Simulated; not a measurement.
# Optical spectrum of AlN, level by level

How far do the settings move the optical read-outs of AlN?

Program: an electronic-structure code. Level of theory: DFT, PBE, plane-wave PAW, default files, scalar-relativistic, independent-particle optical response without local fields. Results are calculated unless marked as measured.

Most raw output is cut from this account.

In doubt: masses and optical values from hybrid runs of this build are listed as unsure, which bears on optical spectra.

**1. Starting point**

The structure is cubic, space group F-43m (No. 216). Conventional cell: a = 4.368 Å, b = 4.368 Å, c = 4.368 Å, α = 90.00°, β = 90.00°, γ = 90.00°. Nearest to Al lie 4 N at 1.89 Å. Nearest to N lie 4 Al at 1.89 Å. Farther neighbours and most contacts between anions are not listed.

**2. Spectrum**

The spectrum is a sum over vertical transitions between filled and empty bands at the fixed density, so many empty bands are needed.

input.yaml

```yaml
crystal:
  lattice:
    - [0.0, 2.1839935596, 2.1839935596]
    - [2.1839935596, 0.0, 2.1839935596]
    - [2.1839935596, 2.1839935596, 0.0]
  atoms:
    - { symbol: Al, position: [0.0, 0.0, 0.0] }
    - { symbol: "N", position: [0.25, 0.25, 0.25] }
kpoints:
  mp_grid: { grid: [9, 9, 9] }
scf:
  occupations: { method: fixed }
hamiltonian:
  xc: pbe
  pseudopotentials: { kind: paw }
output:
  optics:
    e_range: [0, 20]
    de: 0.05
    sigma: 0.1
    nscf_kmesh: { grid: [10, 10, 10] }
    bands: { spectra_wanted_up_to: 20 }
```

Run with:

```
dft run input.yaml --threads 4 --pin off --max-ram 8192MiB --backend cpu --events-out ev --progress --plain --runs-dir out
```

It took 1.4 s on 4 threads of Intel Xeon 6975P-C (Granite Rapids), shared host; peak memory 0.52 GiB; 4.7 s of CPU time.

Numbers from this step:

* electronic dielectric constant ε∞, mean over x, y and z (by symmetry where fewer were run): 4.727
* absorption onset, first axis (α over 10⁴ cm⁻¹, or the direct gap if that lies higher): 4.186 eV
* main peak of Im epsilon, first axis: 8.000 eV
* least direct gap on the mesh: 4.186 eV
* bands summed: 16
* spectra valid up to: 30.92 eV
* program's estimate of the k-sum error in Im epsilon: 0.09 %
* electrons in the f-sum: 6.265

The Im ε, any direction has structure finer than the step of the table below, so its rows give means over 1 eV, whole bins alone (the curve runs from 0 to 20 eV). Peaks (eV: height): 8.0: 8.89, 9.8: 5.22, 11.2: 7.26, 12.8: 6.47.

The Im ε, any direction by photon energy; means over each step:

photon energy (eV), Im ε, any direction and a bar:
```
        3       0.00 
        4       0.13 #
        5       1.41 ######
        6       4.14 #################
        7       7.03 #############################
        8       7.35 ##############################
        9       3.42 ##############
       10       4.52 ##################
       11       5.74 #######################
       12       5.62 #######################
       13       5.03 #####################
       14       2.97 ############
       15       1.95 ########
       16       1.13 #####
       17       0.83 ###
       18       0.57 ##
       19       0.38 ##
```

**3. Base functional on a coarse mesh, 9×9×9**

A hybrid is affordable only on a coarse mesh and without interpolation, so the base functional is run as a yardstick in that way too.

input.yaml, the sections that differ from step 2:

```yaml
kpoints:
  mp_grid: { grid: [7, 7, 7] }
scf:
  occupations: { method: fixed }
  n_extra_bands: 12
output:
  optics:
    e_range: [0, 12]
    de: 0.05
    sigma: 0.2
    nscf_kmesh: { grid: [9, 9, 9] }
    kdotp_interpolation: "off"
    bands: scf
# crystal, hamiltonian: as in step 2
```

It took 0.71 s on 4 threads; peak memory 0.32 GiB; 1.9 s of CPU time.

Read-outs, printed or worked out from the files:

- electronic dielectric constant ε∞, mean over x, y and z (by symmetry where fewer were run): 4.701
- spectra valid up to: 30.67 eV
- electrons in the f-sum: 6.268

The sum runs over mesh points 0.28 Å⁻¹ apart with no interpolation, so peaks are partly noise of the mesh and static values carry its error.

The runs together. The Im ε by photon energy; read off at these points:

| photon energy (eV) | base run | base functional on a coarse mesh, 9×9×9 |
| --- | --- | --- |
| 3.50 | 0 | 0 |
| 4.00 | 6.0e-4 | 0.247 |
| 4.50 | 0.604 | 0.0514 |
| 5.00 | 0.984 | 2.29 |
| 5.50 | 2.93 | 2.77 |
| 6.00 | 4.12 | 4.00 |
| 6.50 | 5.39 | 8.58 |
| 7.00 | 7.74 | 5.97 |
| 7.25 | 7.62 | 9.12 |
| 7.50 | 7.59 | 8.35 |
| 8.00 | 8.89 | 7.64 |
| 8.50 | 4.34 | 4.38 |
| 9.00 | 2.65 | 3.79 |
| 9.50 | 4.68 | 3.31 |
| 9.85 | 5.22 | 6.60 |
| 10.00 | 4.75 | 6.55 |
| 10.50 | 4.34 | 4.39 |
| 11.00 | 5.65 | 4.68 |
| 11.25 | 7.26 | 5.80 |
| 11.50 | 5.64 | 7.55 |
| 12.00 | 5.70 | 5.58 |
| 12.50 | 5.73 | - |
| 12.75 | 6.47 | - |
| 13.00 | 5.11 | - |
| 13.50 | 3.31 | - |
| 14.00 | 2.95 | - |
| 14.50 | 2.77 | - |
| 15.00 | 1.83 | - |
| 15.50 | 1.31 | - |
| 16.00 | 1.11 | - |
| 16.50 | 0.979 | - |
| 17.00 | 0.818 | - |
| 17.50 | 0.724 | - |
| 18.00 | 0.563 | - |
| 18.50 | 0.412 | - |
| 19.00 | 0.372 | - |
| 19.50 | 0.374 | - |
| 20.00 | 0.344 | - |

ε∞ goes from 4.73 to 4.70 and the least direct gap stays at 4.19 eV, in 49 % of the base run's time. The lines are 0.2 eV wide here and 0.1 eV there, which moves peaks by itself. This run lacks the estimate for the higher bands; the summed bands alone gave 4.69 in the other.

**4. Hybrid HSE06**

A hybrid functional mixes in exact exchange, which opens the gap towards quasiparticle values at a higher cost.

This step: DFT, HSE06, plane-wave PAW, default files, scalar-relativistic, independent-particle optical response without local fields.

Changes to input.yaml since step 3:

```diff
@@ -14,3 +14,3 @@
 hamiltonian:
-  xc: pbe
+  xc: hse06
   pseudopotentials: { kind: paw }
@@ -22,3 +22,2 @@
     nscf_kmesh: { grid: [9, 9, 9] }
-    kdotp_interpolation: "off"
     bands: scf
```

Elapsed: 2.1 min, on 4 threads; peak memory 0.88 GiB; 7.7 min of CPU time.

Numbers from this step:

- electronic dielectric constant ε∞, mean over x, y and z (by symmetry where fewer were run): 3.932
- least direct gap on the mesh: 5.559 eV
- spectra valid up to: 21.04 eV
- electrons in the f-sum: 7.042

The sum runs over mesh points 0.28 Å⁻¹ apart with no interpolation, so peaks are partly noise of the mesh and static values carry its error.

The Im ε has structure finer than the step of the table below, so its rows give means over 0.5 eV, whole bins alone (the curve runs from 0 to 12 eV). Peaks (eV: height): yardstick 5.45: 2.87, 6.50: 8.58, 7.25: 9.12, 9.95: 6.85, 10.85: 5.56, 11.45: 7.59; hybrid HSE06 6.85: 2.36, 7.95: 7.37, 8.75: 8.10, 10.55: 3.88, 11.65: 6.21.

The runs together. The Im ε by photon energy; means over each step:

| photon energy (eV) | yardstick | hybrid HSE06 |
| --- | --- | --- |
| 3.5 | 4.7e-4 | 0 |
| 4.0 | 0.279 | 0 |
| 4.5 | 0.169 | 0 |
| 5.0 | 1.92 | 0.00470 |
| 5.5 | 2.42 | 0.276 |
| 6.0 | 3.53 | 0.143 |
| 6.5 | 6.88 | 1.89 |
| 7.0 | 6.26 | 1.81 |
| 7.5 | 8.28 | 3.22 |
| 8.0 | 7.43 | 5.92 |
| 8.5 | 4.39 | 5.32 |
| 9.0 | 3.57 | 7.05 |
| 9.5 | 3.72 | 6.64 |
| 10.0 | 5.61 | 4.41 |
| 10.5 | 4.14 | 3.24 |
| 11.0 | 5.01 | 3.03 |
| 11.5 | 6.99 | 5.38 |

Against “base functional on a coarse mesh, 9×9×9”: ε∞ goes from 4.70 to 3.93 and the least direct gap goes from 4.19 to 5.56 eV, at 175 times that run's time.

**5. Functional LDA**

Another local or semilocal functional on the same cell shows how much of the result is the choice of functional.

This step: DFT, LDA, plane-wave PAW, default files, scalar-relativistic, independent-particle optical response without local fields.

input.yaml

```yaml
crystal:
  lattice:
    - [0.0, 2.1839935596, 2.1839935596]
    - [2.1839935596, 0.0, 2.1839935596]
    - [2.1839935596, 2.1839935596, 0.0]
  atoms:
    - { symbol: Al, position: [0.0, 0.0, 0.0] }
    - { symbol: "N", position: [0.25, 0.25, 0.25] }
kpoints:
  mp_grid: { grid: [9, 9, 9] }
scf:
  occupations: { method: fixed }
hamiltonian:
  xc: lda
  pseudopotentials: { kind: paw }
output:
  optics:
    e_range: [0, 20]
    de: 0.05
    sigma: 0.1
    nscf_kmesh: { grid: [10, 10, 10] }
    bands: { spectra_wanted_up_to: 20 }
```

It took 1.5 s on 4 threads; peak memory 0.52 GiB.

Numbers from this step:

```
electronic dielectric constant ε∞, mean over x, y and z (by symmetry where fewer were run) : 4.795
absorption onset, first axis (α over 10⁴ cm⁻¹, or the direct gap if that lies higher)      : 4.229 eV
main peak of Im epsilon, first axis                                                        : 7.926 eV
least direct gap on the mesh                                                               : 4.229 eV
spectra valid up to                                                                        : 30.73 eV
program's estimate of the k-sum error in Im epsilon                                        : 0.08 %
electrons in the f-sum                                                                     : 6.237
```

The Im ε has structure finer than the step of the table below, so its rows give means over 1 eV, whole bins alone (the curve runs from 0 to 20 eV). Peaks (eV: height): base run 8.0: 8.89, 9.8: 5.22, 11.2: 7.26, 12.8: 6.47; functional LDA 8.0: 9.17, 9.8: 5.39, 11.1: 7.51, 12.6: 6.77.

The runs together. The Im ε by photon energy; means over each step:

| photon energy (eV) | base run | functional LDA |
| --- | --- | --- |
| 3 | 0 | 0 |
| 4 | 0.132 | 0.107 |
| 5 | 1.41 | 1.52 |
| 6 | 4.14 | 4.33 |
| 7 | 7.03 | 7.33 |
| 8 | 7.35 | 7.29 |
| 9 | 3.42 | 3.53 |
| 10 | 4.52 | 4.81 |
| 11 | 5.74 | 6.04 |
| 12 | 5.62 | 5.88 |
| 13 | 5.03 | 4.55 |
| 14 | 2.97 | 2.86 |
| 15 | 1.95 | 1.76 |
| 16 | 1.13 | 1.08 |
| 17 | 0.826 | 0.786 |
| 18 | 0.568 | 0.514 |
| 19 | 0.382 | 0.376 |

ε∞ goes from 4.73 to 4.79, the least direct gap goes from 4.19 to 4.23 eV, the onset goes from 4.19 to 4.23 eV and the main peak goes from 8.00 to 7.93 eV, at about the same cost.

**6. Functional r2SCAN**

r2SCAN is a meta-GGA; through the kinetic-energy density it tends to open gaps somewhat over a GGA.

This step: DFT, r2SCAN, plane-wave PAW, default files, scalar-relativistic, independent-particle optical response without local fields.

Changes to input.yaml since step 5:

```diff
@@ -13,3 +13,3 @@
 hamiltonian:
-  xc: lda
+  xc: r2scan
   pseudopotentials: { kind: paw }
```

It took 2.1 s on 4 threads; peak memory 0.57 GiB; 7 s of CPU time.

This step gave:

* electronic dielectric constant ε∞, mean over x, y and z (by symmetry where fewer were run): 4.248
* absorption onset, first axis (α over 10⁴ cm⁻¹, or the direct gap if that lies higher): 4.853 eV
* main peak of Im epsilon, first axis: 8.760 eV
* least direct gap on the mesh: 4.853 eV
* spectra valid up to: 32.50 eV
* program's estimate of the k-sum error in Im epsilon: 0.09 %
* electrons in the f-sum: 6.615

The Im ε has structure finer than the step of the table below, so its rows give means over 0.5 eV, whole bins alone (the curve runs from 0 to 20 eV). Peaks (eV: height): base run 8.00: 8.89, 9.85: 5.22, 11.25: 7.26, 12.75: 6.47; functional r2SCAN 8.75: 8.08, 10.65: 4.63, 12.20: 6.64.

The runs together. The Im ε by photon energy; means over each step:

| photon energy (eV) | base run | functional r2SCAN |
| --- | --- | --- |
| 3.5 | 0 | 0 |
| 4.0 | 0.0365 | 0 |
| 4.5 | 0.579 | 7.6e-4 |
| 5.0 | 1.19 | 0.317 |
| 5.5 | 2.90 | 0.755 |
| 6.0 | 4.13 | 2.07 |
| 6.5 | 5.43 | 3.28 |
| 7.0 | 7.36 | 4.33 |
| 7.5 | 7.65 | 5.83 |
| 8.0 | 8.19 | 6.80 |
| 8.5 | 4.34 | 7.13 |
| 9.0 | 2.87 | 6.22 |
| 9.5 | 4.65 | 3.13 |
| 10.0 | 4.70 | 3.43 |
| 10.5 | 4.33 | 4.34 |
| 11.0 | 5.86 | 3.86 |
| 11.5 | 5.90 | 4.21 |
| 12.0 | 5.70 | 5.71 |
| 12.5 | 5.97 | 5.47 |
| 13.0 | 5.19 | 5.55 |
| 13.5 | 3.35 | 5.59 |
| 14.0 | 2.96 | 4.63 |
| 14.5 | 2.76 | 3.16 |
| 15.0 | 1.88 | 2.96 |
| 15.5 | 1.33 | 2.60 |
| 16.0 | 1.12 | 1.77 |
| 16.5 | 0.982 | 1.33 |
| 17.0 | 0.820 | 1.13 |
| 17.5 | 0.714 | 1.03 |
| 18.0 | 0.567 | 0.844 |
| 18.5 | 0.418 | 0.735 |
| 19.0 | 0.376 | 0.572 |
| 19.5 | 0.373 | 0.452 |

ε∞ goes from 4.73 to 4.25, the least direct gap goes from 4.19 to 4.85 eV, the onset goes from 4.19 to 4.85 eV and the main peak goes from 8.00 to 8.76 eV, at 1.4 times the base run's time.

**7. Static response with local fields, r2SCAN**

Perturbation theory gives the static response with local fields and the functional's kernel, and it needs no empty bands.

This step: DFT, r2SCAN, plane-wave PAW, default files, scalar-relativistic, static field response by perturbation theory with local fields.

input.yaml, the sections that differ from step 6:

```yaml
dielectric: {}
# crystal, kpoints, scf, hamiltonian: as in step 6
# output: removed
```

It took 6.4 s on 4 threads; peak memory 0.64 GiB; 23 s of CPU time.

This step gave:

```
electronic dielectric constant ε∞, mean over x, y and z (by symmetry where fewer were run) : 4.254
```

ε∞ with local fields:

```
4.25 0.00 0.00
0.00 4.25 0.00
0.00 0.00 4.25
```

Diagonal elements. Born, by row:

| atom | Z*xx (e) | Z*yy (e) | Z*zz (e) |
| --- | --- | --- | --- |
| Al1 | 2.544 | 2.544 | 2.544 |
| N2 | -2.544 | -2.544 | -2.544 |

The ε∞ with local fields is isotropic, 4.25.

**8. The ladder**

Missteps, static runs and runs along another axis are left out of this table.

Times are for 4 threads of Intel Xeon 6975P-C (Granite Rapids), shared host. The runs compared:

| no. | run | electronic dielectric constant ε∞, mean over x, y and z (by symmetry where fewer were run) | least direct gap on the mesh (eV) | time | memory (GiB) |
| --- | --- | --- | --- | --- | --- |
| 1 | spectrum | 4.727 | 4.186 | 1.4 s | 0.52 |
| 2 | base functional on a coarse mesh, 9×9×9 (k not converged) | 4.701 | 4.186 | 0.71 s | 0.32 |
| 3 | hybrid HSE06 (k not converged) | 3.932 | 5.559 | 2.1 min | 0.88 |
| 4 | functional LDA | 4.795 | 4.229 | 1.5 s | 0.52 |
| 5 | functional r2SCAN | 4.248 | 4.853 | 2.1 s | 0.57 |

**9. What came out**

```
electronic dielectric constant ε∞, mean over x, y and z (by symmetry where fewer were run) (independent particles)                     : 4.73
absorption onset, first axis (α over 10⁴ cm⁻¹, or the direct gap if that lies higher)                                                  : 4.19 eV
main peak of Im epsilon, first axis                                                                                                    : 8.00 eV
electronic dielectric constant ε∞, mean over x, y and z (by symmetry where fewer were run) (static response with local fields, r2SCAN) : 4.25
```

In words: ε∞ moves most in “hybrid HSE06, against base functional on a coarse mesh, 9×9×9” (-16 %), “functional r2SCAN” (-10 %) and “functional LDA” (+1 %). Absorption passes 10⁴ cm⁻¹ from the direct gap on, 4.19 eV, in the ultraviolet, so the visible is passed. Across the runs of step 8 the electronic dielectric constant ε∞, mean over x, y and z (by symmetry where fewer were run) runs from 3.93 (hybrid HSE06 (k not converged)) to 4.79 (functional LDA), while the wall time spans a factor of 175. In the base spectrum excitons and phonon-assisted transitions are missing, and so are local fields; PBE gaps are as a rule too small, which pulls the onset down and ε∞ up. In the base run ε includes the program's bounded estimate of what the bands above those summed add.

[Logs are printed without paths, hosts, clocks, repeated set-up lines and the standing remarks that a program may print on its own settings, such as how far it seeks lower states.]

[Hosts, paths, dates, database ids (printed as entryN), source tags and the programs' standing remarks are cut or masked in the printed files.]
